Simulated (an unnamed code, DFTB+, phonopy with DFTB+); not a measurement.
## CuI (P4/nmm): a ladder of cost for phonons

What does a cheap method lose on the vibrations of CuI (P4/nmm)?

Program: the unnamed code. Level of theory: DFT LDA, scalar-relativistic, plane waves, PAW (first level). Results are calculated unless marked as measured.

## (1) Set-up

The structure is tetragonal, space group P4/nmm (No. 129). Conventional cell: a = 4.090 Å, b = 4.090 Å, c = 6.551 Å, α = 90.00°, β = 90.00°, γ = 90.00°. Nearest to Cu lie 4 I at 2.65 Å and 4 Cu at 2.89 Å. Nearest to I lie 4 Cu at 2.65 Å. Farther neighbours and most contacts between anions are not listed.

## (2) A first look

A cheap run with smearing and empty bands tells whether the crystal has a gap, which sets the smearing width and the k meshes later on.

Contents of input.yaml:

```yaml
crystal:
  lattice:
    - [4.09019619, 0.0, 0.0]
    - [0.0, 4.09019619, 0.0]
    - [0.0, 0.0, 6.55145804]
  atoms:
    - { symbol: Cu, position: [0.5, 0.5, 0.0] }
    - { symbol: Cu, position: [0.0, 0.0, 0.0] }
    - { symbol: I, position: [0.5, 0.0, 0.25696564] }
    - { symbol: I, position: [0.0, 0.5, 0.74303436] }
kpoints:
  mp_grid: { grid: [4, 4, 4] }
hamiltonian:
  xc: lda
scf:
  occupations: { method: gaussian, width: 0.1 }
output:
  forces: true
  stress: true
  eigenvalues: true
```

Launch:

```bash
$ dft run input.yaml --threads 2 --pin off --max-ram 5120MiB --backend cpu --events-out ev --progress --plain --runs-dir out
```

Numbers of over 12 decimals in the logs are rounded to 6 here.

The program printed:

```text
Engine: dft, x86_64-unknown-linux-gnu
Pseudopotentials: kind: paw
Pseudopotential: Cu, paw, valence charge 19, recommended cutoff 420 eV (normal), Cu.paw
Pseudopotential: I, paw, valence charge 17, recommended cutoff 420 eV (normal), I.paw
Functional definition: SPW92
  exchange = slater_x
  correlation = pw_c
Crystal: 4 atoms, lattice volume = 109.604 Å³
Basis set: ecut = 420 eV, 2133 PW (Γ)
Bands: 44, of which v1, the nominal top of the filled ones, is band 36 counted from 1 (35 counted from 0)
Symmetry: 16 space group operations
Space group: P4/nmm (ITA 129), of the structure as read, at distance tolerance 4.8e-5 Å
k-points: 18 of 64
Non-local potential: Cu, projectors of the file, l = 0: 3, l = 1: 2, l = 2: 3, l = 3: 1
Non-local potential: I, projectors of the file, l = 0: 2, l = 1: 2, l = 2: 2, l = 3: 2
PAW form: soft (Blöchl's): semilocal exchange-correlation on the pseudo side does not see the compensation charge
[...]
Σ components = -27823.411785   (vs F -27823.411785, Δ=0.00e0)
--- Forces (eV/Å), atoms counted from 1 ---
  atom   1  Cu     0.00000000     0.00000000    -0.00000000
  atom   2  Cu     0.00000000     0.00000000    -0.00000000
  atom   3  I     -0.00000000     0.00000000    -0.47691443
  atom   4  I     -0.00000000     0.00000000     0.47691443
  max |Σ_I F_I| component: 4.34e-19 eV/Å
--- Stress (GPa, compression-positive) ---
       -3.436550       0.000000       0.000000
        0.000000      -3.436550       0.000000
        0.000000       0.000000      -3.386204
  P = ⅓ Tr σ = -3.4198 GPa (-34.198 kbar)
--- Band table (eV; the first three rows and the last of 18) ---
  k-point 0: bands = [... 32 lower, 6.6525, 7.0592, 7.8576, 7.8576, 9.2624, 10.8157, 11.1300, 12.8120, ... 3 higher]
  k-point 1: bands = [... 32 lower, 6.6525, 6.7153, 7.7157, 7.7157, 10.0284, 10.8939, 11.2440, 12.5540, ... 3 higher]
  k-point 2: bands = [... 32 lower, 6.5339, 6.6525, 7.5696, 7.5696, 10.9935, 10.9964, 11.2246, 12.2385, ... 3 higher]
  k-point 17: bands = [... 32 lower, 6.1345, 6.1345, 6.8160, 6.8160, 11.8640, 11.8640, 11.8666, 11.8666, ... 3 higher]
[key lines of the parts left out:]
SCF converged after 8 iterations
Free energy (F): -27823.411785 eV
Fermi energy:    8.562447 eV
```

Elapsed: 0.92 s, on 2 threads of AMD EPYC 9R45, shared host; peak memory 0.43 GiB; 1.7 s of CPU time.

Worked out from the results:

```
pressure          : -3.420 GPa
gap on the k-mesh : 1.405 eV
volume per atom   : 27.40 Å³
```

A gap of 1.4 eV opens on this mesh, so the crystal is taken as an insulator; the start stands at -3.4 GPa.

## (3) Relaxation

Harmonic phonons need atoms free of forces, and the cell at zero pressure is wanted, so the reference level first brings cell and atoms to rest.

input.yaml, the sections that differ from step 2:

```yaml
kpoints:
  mp_grid: { grid: [6, 6, 4] }
scf:
  occupations: { method: gaussian, width: 0.02 }
relax:
  adjacent_minimum: "off"
  f_tol: 0.005
  max_steps: 80
  cell: { stress_tol: 0.05 }
# crystal, hamiltonian, output: as in step 2
```

The program printed:

```text
[...]
Crystal: 4 atoms, lattice volume = 109.604 Å³
Basis set: ecut = 420 eV, 2133 PW (Γ)
Bands: 44, of which v1, the nominal top of the filled ones, is band 36 counted from 1 (35 counted from 0)
Symmetry: 16 space group operations
[...]
k-points: 30 of 144
[...]
SCF iter   1: F=—  HF=-27823.460045 eV  |F-HF|=—  |Δ(HF+E_count)|=         —  Δρ=1.18e-2  dr2=6.99e-2  ethr=1.77e-3  ⟨swp⟩=8.0  Hψ=5772  notcnv=0  defer=1
[...]
SCF iter   8: F=-27823.443911 eV  HF=-27823.443911 eV  |F-HF|=3.33e-8  |Δ(HF+E_count)|=   4.45e-8  Δρ=4.75e-6  dr2=4.61e-8  ethr=1.39e-10  ⟨swp⟩=9.1  Hψ=6595  notcnv=0
SCF 1 converged in 8 iterations: F = -27823.443911 eV  dr2 = 4.61e-8
[...]
relax step   1: F+E_penalty+E_count = -27823.44391063 eV  Δ(F+E_penalty+E_count) = +0.000e0 eV  max|allowed force component| = 4.890e-1 eV/Å  Δτ_max = 0.0000 Å  P = -3.558 GPa  Ω = 109.604 Å³  (8 SCF iters, dr2 threshold 1.00e-7 eV, accepted)
[...]
relax step   2: F+E_penalty+E_count = -27823.54979580 eV  Δ(F+E_penalty+E_count) = -1.059e-1 eV  max|allowed force component| = 2.464e-1 eV/Å  Δτ_max = 0.0229 Å  P = +0.579 GPa  Ω = 99.338 Å³  energy of the carried Pulay correction = +3.291e-3 eV  (8 SCF iters, dr2 threshold 4.00e-7 eV, accepted)
[...]
relax step   4: F+E_penalty+E_count = -27823.56161752 eV  Δ(F+E_penalty+E_count) = -6.092e-4 eV  max|allowed force component| = 1.666e-2 eV/Å  Δτ_max = 0.0057 Å  P = -0.072 GPa  Ω = 97.217 Å³  energy of the carried Pulay correction = +4.012e-3 eV  (6 SCF iters, dr2 threshold 1.68e-7 eV, accepted)
[...]
relax step   6: F+E_penalty+E_count = -27823.55810594 eV  Δ(F+E_penalty+E_count) = +4.060e-3 eV  max|allowed force component| = 3.774e-3 eV/Å  Δτ_max = 0.0000 Å  P = +0.014 GPa  Ω = 96.850 Å³  stress off target by 1.92e-2 GPa  SCF on the basis re-selected at this cell (its energy is not comparable with the rows above)  (7 SCF iters)
basis re-selected at this cell: Δ(F+E_penalty+E_count) = +4.060e-3 eV, ΔP = -0.007 GPa vs the last step (what re-selecting the basis moved, of the pressure what is left beyond the Pulay correction that the steps carried, after the strain that the cell walked since its last selection, with what the two solves' SCF thresholds leave and, on support functions, any second-order correction that the steps lacked; it is no measure of the basis error at this ecutwfc). The dense FFT grid was sized anew with the basis: this SCF ran on 27×27×45 points, the steps before it on 30×30×45, so part of this shift can come from that change (see relax.cell in the input reference). [rest of the remark cut]
SCF converged after 7 iterations
Free energy (F): -27823.558106 eV
[...]
Internal energy: -27823.558106 eV  (E = F + TS)
E sigma→0 (E₀):  -27823.558106 eV
Fermi energy:    10.517528 eV
[...]
--- Forces (eV/Å), atoms counted from 1 ---
  atom   1  Cu     0.00000000    -0.00000000    -0.00000000
  atom   2  Cu     0.00000000     0.00000000     0.00000000
  atom   3  I      0.00000000    -0.00000000     0.00377419
  atom   4  I     -0.00000000     0.00000000    -0.00377419
  max |Σ_I F_I| component: 2.78e-17 eV/Å
--- Stress (GPa, compression-positive) ---
        0.019201       0.000000       0.000000
        0.000000       0.019201       0.000000
        0.000000       0.000000       0.002511
  P = ⅓ Tr σ = 0.0136 GPa (0.136 kbar)
--- Band table (eV; the first three rows and the last of 30) ---
  k-point 0: bands = [... 32 lower, 8.2851, 8.7031, 9.7769, 9.7769, 11.2579, 12.7597, 13.0189, 14.5144, ... 4 higher]
  k-point 1: bands = [... 32 lower, 8.2718, 8.2851, 9.5185, 9.5185, 12.1334, 12.8818, 13.2068, 14.2776, ... 4 higher]
  k-point 2: bands = [... 32 lower, 8.1796, 8.2851, 9.2453, 9.2453, 13.0972, 13.2529, 13.3244, 13.7823, ... 4 higher]
  k-point 29: bands = [... 32 lower, 7.6877, 7.6877, 8.5063, 8.5063, 13.8614, 13.8614, 14.0539, 14.0539, ... 4 higher]
--- Relaxed structure (5 steps of the walk, 5 accepted, 1 SCFs on fresh bases) ---
  F+E_penalty+E_count = -27823.55810594 eV   max|allowed force component| = 3.774e-3 eV/Å   (the final SCF, on the basis selected at the relaxed cell)
  cell:  # Å, volume = 96.8499 Å³
    - [3.957778, 0, 0.0]
    - [0, 3.957778, 0.0]
    - [0.0, 0.0, 6.182959]
  atoms:
    - { symbol: Cu, position: [0.5, 0.500000, 0.0] }
    - { symbol: Cu, position: [0, 0, 0.0] }
    - { symbol: I, position: [0.5, 0, 0.270859] }
    - { symbol: I, position: [0, 0.500000, 0.729141] }
```

The job ended after 8.2 s (2 threads; peak memory 0.52 GiB).

The steps of the relaxation:

```
step  energy less that of the first step (eV)  largest force component (eV/Å)  pressure (GPa)  volume (Å³)
   1                                   0.0000                          0.4890           -3.56       109.60
   2                                  -0.1059                          0.2464            0.58        99.34
   3                                  -0.1171                          0.0161            0.13        96.60
   4                                  -0.1177                          0.0167           -0.07        97.22
   5                                  -0.1183                          0.0035            0.02        96.85
  6*                                  -0.1142                          0.0038            0.01        96.85
```

Relaxation steps marked * repeat the geometry before them on a plane-wave basis chosen anew for their cell, so energy and pressure can jump there.

Forces are held to the 16 operations that the run works with; a distortion that breaks them can't arise in this run.

```
conventional cell, symmetrised  before  after   change
                         a (Å)   4.090  3.958   -3.2 %
                         b (Å)   4.090  3.958   -3.2 %
                         c (Å)   6.551  6.183   -5.6 %
              volume (Å³/atom)   27.40  24.21  -11.6 %
```

The atoms that moved most (Å, as changes of fractional coordinates times the final cell):

| atom | dx | dy | dz | length |
| --- | --- | --- | --- | --- |
| I3 | 0.000 | 0.000 | 0.086 | 0.086 |
| I4 | 0.000 | 0.000 | -0.086 | 0.086 |

The relaxed structure:

```xyz
4
Lattice="3.9578 0.0000 0.0000 0.0000 3.9578 0.0000 0.0000 0.0000 6.1830" Properties=species:S:1:pos:R:3 pbc="T T T"
Cu    1.9789    1.9789    0.0000
Cu    0.0000    0.0000    0.0000
I     1.9789    0.0000    1.6747
I     0.0000    1.9789    4.5082
```

Worked out from the results:

```yaml
pressure: 0.01364 GPa
gap_on_the_k_mesh: 1.481 eV
volume_per_atom: 24.21 Å³
```

## (4) Relaxing the cell and atoms

The search is taken up again from its last cell.

input.yaml, the sections that differ from step 3:

```yaml
crystal:
  lattice:
    - [3.9577780451, 0.0, 0.0]
    - [0.0, 3.9577780451, 0.0]
    - [0.0, 0.0, 6.1829586396]
  atoms:
    - { symbol: Cu, position: [0.5, 0.5, 0.0] }
    - { symbol: Cu, position: [0.0, 0.0, 0.0] }
    - { symbol: I, position: [0.5, 0.0, 0.2708587921] }
    - { symbol: I, position: [0.0, 0.5, 0.7291412079] }
output:
  forces: true
  stress: true
  eigenvalues: true
  write_density: true
  write_potential: true
  elf: true
  volumetric_format: npy
# kpoints, hamiltonian, scf, relax: as in step 3
```

The program printed:

```text
[...]
Crystal: 4 atoms, lattice volume = 96.850 Å³
Basis set: ecut = 420 eV, 1909 PW (Γ)
Bands: 44, of which v1, the nominal top of the filled ones, is band 36 counted from 1 (35 counted from 0)
Symmetry: 16 space group operations
[...]
k-points: 30 of 144
[...]
SCF iter   1: F=—  HF=-27823.574764 eV  |F-HF|=—  |Δ(HF+E_count)|=         —  Δρ=1.26e-2  dr2=7.42e-2  ethr=1.77e-3  ⟨swp⟩=8.5  Hψ=5881  notcnv=0
[...]
SCF iter   8: F=-27823.558106 eV  HF=-27823.558106 eV  |F-HF|=3.82e-8  |Δ(HF+E_count)|=   7.37e-9  Δρ=5.29e-6  dr2=3.99e-8  ethr=1.39e-10  ⟨swp⟩=12.4  Hψ=9823  notcnv=0
SCF 1 converged in 8 iterations: F = -27823.558106 eV  dr2 = 3.99e-8
[...]
relax step   1: F+E_penalty+E_count = -27823.55810590 eV  Δ(F+E_penalty+E_count) = +0.000e0 eV  max|allowed force component| = 3.726e-3 eV/Å  Δτ_max = 0.0000 Å  P = +0.013 GPa  Ω = 96.850 Å³  (8 SCF iters, dr2 threshold 1.00e-7 eV, accepted)
[...]
eigensolver tolerance schedule: the retry pair's looser diagonalisation over-reported the residual by 7511.70 of it (diagonalisation noise at an unbounded share of the residual, at the tolerance the schedule requests for it); recorded, not acted on — ethr = c·dr2/N_el stays at c = 1.0e-1
[...]
SCF 2 converged in 6 iterations: F = -27823.558106 eV  dr2 = 6.02e-12
relax step   2: F+E_penalty+E_count = -27823.55810594 eV  Δ(F+E_penalty+E_count) = -3.665e-8 eV  max|allowed force component| = 3.775e-3 eV/Å  Δτ_max = 0.0000 Å  P = +0.014 GPa  Ω = 96.850 Å³  stress off target by 1.92e-2 GPa  SCF on the basis re-selected at this cell (its energy is not comparable with the rows above)  (6 SCF iters)
basis re-selected at this cell: Δ(F+E_penalty+E_count) = -3.665e-8 eV, ΔP = +0.000 GPa vs the last step (what re-selecting the basis moved, of the pressure what is left beyond the Pulay correction that the steps carried, after the strain that the cell walked since its last selection, with what the two solves' SCF thresholds leave and, on support functions, any second-order correction that the steps lacked; it is no m [...]
SCF converged after 6 iterations
Free energy (F): -27823.558106 eV
[...]
Internal energy: -27823.558106 eV  (E = F + TS)
E sigma→0 (E₀):  -27823.558106 eV
Fermi energy:    10.517528 eV
[...]
--- Forces (eV/Å), atoms counted from 1 ---
  atom   1  Cu     0.00000000     0.00000000    -0.00000000
  atom   2  Cu     0.00000000     0.00000000    -0.00000000
  atom   3  I      0.00000000     0.00000000     0.00377474
  atom   4  I      0.00000000     0.00000000    -0.00377474
  max |Σ_I F_I| component: 2.78e-17 eV/Å
--- Stress (GPa, compression-positive) ---
        0.019201       0.000000       0.000000
        0.000000       0.019201       0.000000
        0.000000       0.000000       0.002512
  P = ⅓ Tr σ = 0.0136 GPa (0.136 kbar)
--- Band table (eV; the first three rows and the last of 30) ---
  k-point 0: bands = [... 32 lower, 8.2851, 8.7031, 9.7769, 9.7769, 11.2579, 12.7597, 13.0189, 14.5144, ... 4 higher]
  k-point 1: bands = [... 32 lower, 8.2718, 8.2851, 9.5185, 9.5185, 12.1334, 12.8818, 13.2068, 14.2776, ... 4 higher]
  k-point 2: bands = [... 32 lower, 8.1796, 8.2851, 9.2453, 9.2453, 13.0972, 13.2529, 13.3244, 13.7823, ... 4 higher]
  k-point 29: bands = [... 32 lower, 7.6877, 7.6877, 8.5063, 8.5063, 13.8614, 13.8614, 14.0539, 14.0539, ... 4 higher]
--- Relaxed structure (1 steps of the walk, 1 accepted, 1 SCFs on fresh bases) ---
[...]
cell:  # Å, volume = 96.8499 Å³
    - [3.9577780451, 0.0, 0.0]
    - [0.0, 3.9577780451, 0.0]
    - [0.0, 0.0, 6.1829586396]
  atoms:
    - { symbol: Cu, position: [0.5, 0.5, 0.0] }
    - { symbol: Cu, position: [0.0, 0.0, 0.0] }
    - { symbol: I, position: [0.5, 0.0, 0.2708587921] }
    - { symbol: I, position: [0.0, 0.5, 0.7291412079] }
```

Elapsed: 2.9 s, on 2 threads; peak memory 0.49 GiB; 5.5 s of CPU time.

Little changed from the start: no atom moved by 0.005 Å and no cell edge by 0.1 %.

## (5) Tight relaxation

Linear response wants forces and stress near zero, so the relaxation is tightened. Mesh or smearing change with it, which can move the cell a little.

input.yaml, the sections that differ from step 4:

```yaml
kpoints:
  mp_grid: { grid: [8, 8, 4] }
scf:
  occupations: { method: fixed }
output:
  forces: true
  stress: true
  eigenvalues: true
relax:
  adjacent_minimum: "off"
  f_tol: 0.001
  max_steps: 60
  cell: { stress_tol: 0.01 }
# crystal, hamiltonian: as in step 4
```

The program printed:

```text
[...]
Crystal: 4 atoms, lattice volume = 96.850 Å³
Basis set: ecut = 420 eV, 1909 PW (Γ)
Bands: 44, of which v1, the nominal top of the filled ones, is band 36 counted from 1 (35 counted from 0)
Symmetry: 16 space group operations
[...]
k-points: 45 of 256
[...]
SCF iter   1: F=—  HF=-27823.578123 eV  |F-HF|=—  |Δ(HF+E_count)|=         —  Δρ=1.26e-2  dr2=7.45e-2  ethr=1.77e-3  ⟨swp⟩=4.9  Hψ=6772  notcnv=0  defer=259
[...]
SCF iter   8: F=-27823.561405 eV  HF=-27823.561405 eV  |F-HF|=3.96e-8  |Δ(HF+E_count)|=   2.51e-8  Δρ=5.51e-6  dr2=4.54e-8  ethr=1.39e-10  ⟨swp⟩=12.0  Hψ=11773  notcnv=0
SCF 1 converged in 8 iterations: F = -27823.561405 eV  dr2 = 4.54e-8
[...]
relax step   1: F+E_penalty+E_count = -27823.56140507 eV  Δ(F+E_penalty+E_count) = +0.000e0 eV  max|allowed force component| = 2.754e-3 eV/Å  Δτ_max = 0.0000 Å  P = -0.005 GPa  Ω = 96.850 Å³  (8 SCF iters, dr2 threshold 1.00e-7 eV, accepted)
[...]
relax step   2: F+E_penalty+E_count = -27823.56143351 eV  Δ(F+E_penalty+E_count) = -2.844e-5 eV  max|allowed force component| = 1.396e-3 eV/Å  Δτ_max = 0.0013 Å  P = -0.002 GPa  Ω = 96.777 Å³  energy of the carried Pulay correction = +2.520e-5 eV  (7 SCF iters, dr2 threshold 4.74e-10 eV, accepted)
[...]
relax step   4: F+E_penalty+E_count = -27823.56141089 eV  Δ(F+E_penalty+E_count) = +1.820e-5 eV  max|allowed force component| = 1.012e-4 eV/Å  Δτ_max = 0.0000 Å  P = -0.001 GPa  Ω = 96.791 Å³  stress off target by 1.43e-3 GPa  SCF on the basis re-selected at this cell (its energy is not comparable with the rows above)  (7 SCF iters)
[...]
SCF converged after 7 iterations
Free energy (F): -27823.561411 eV
[...]
Internal energy: -27823.561411 eV  (E = F + TS)
E sigma→0 (E₀):  -27823.561411 eV
Fermi energy:    9.786003 eV
[...]
--- Forces (eV/Å), atoms counted from 1 ---
  atom   1  Cu     0.00000000     0.00000000    -0.00000000
  atom   2  Cu     0.00000000     0.00000000     0.00000000
  atom   3  I      0.00000000     0.00000000    -0.00010119
  atom   4  I      0.00000000     0.00000000     0.00010119
  max |Σ_I F_I| component: 4.16e-17 eV/Å
--- Stress (GPa, compression-positive) ---
       -0.001427       0.000000       0.000000
        0.000000      -0.001427       0.000000
        0.000000       0.000000       0.000613
  P = ⅓ Tr σ = -0.0007 GPa (-0.007 kbar)
--- Band table (eV; the first three rows and the last of 45) ---
  k-point 0: bands = [... 32 lower, 8.2944, 8.7096, 9.7860, 9.7860, 11.2666, 12.7704, 13.0298, 14.5218, ... 4 higher]
  k-point 1: bands = [... 32 lower, 8.2784, 8.2944, 9.5266, 9.5266, 12.1426, 12.8928, 13.2180, 14.2866, ... 4 higher]
  k-point 2: bands = [... 32 lower, 8.1889, 8.2944, 9.2521, 9.2521, 13.1095, 13.2640, 13.3357, 13.7895, ... 4 higher]
  k-point 44: bands = [... 32 lower, 7.6968, 7.6968, 8.5159, 8.5159, 13.8710, 13.8710, 14.0634, 14.0634, ... 4 higher]
--- Relaxed structure (3 steps of the walk, 3 accepted, 1 SCFs on fresh bases) ---
[...]
cell:  # Å, volume = 96.7910 Å³
    - [3.957152, 0, 0.0]
    - [0, 3.957152, 0.0]
    - [0.0, 0.0, 6.181151]
  atoms:
    - { symbol: Cu, position: [0.5, 0.5, 0] }
    - { symbol: Cu, position: [0, 0, 0] }
    - { symbol: I, position: [0.5, 0, 0.271025] }
    - { symbol: I, position: [0, 0.5, 0.728975] }
```

The job ended after 7 s (2 threads; peak memory 0.53 GiB).

Little changed from the start: no atom moved by 0.005 Å and no cell edge by 0.1 %.

Worked out from the results:

```yaml
pressure: -7.47e-4 GPa
volume_per_atom: 24.20 Å³
```

The pressure is down to 7.5e-4 GPa, small enough for phonons.

(Part 1 of 5 ends here.)

[Host names and launcher messages were left out of these logs when they were recorded.]

[Logs are printed without paths, hosts, clocks, repeated set-up lines and the standing remarks that a program may print on its own settings, such as how far it seeks lower states.]

[Hosts, paths, dates, database ids (printed as entryN), source tags and the programs' standing remarks are cut or masked in the printed files.]
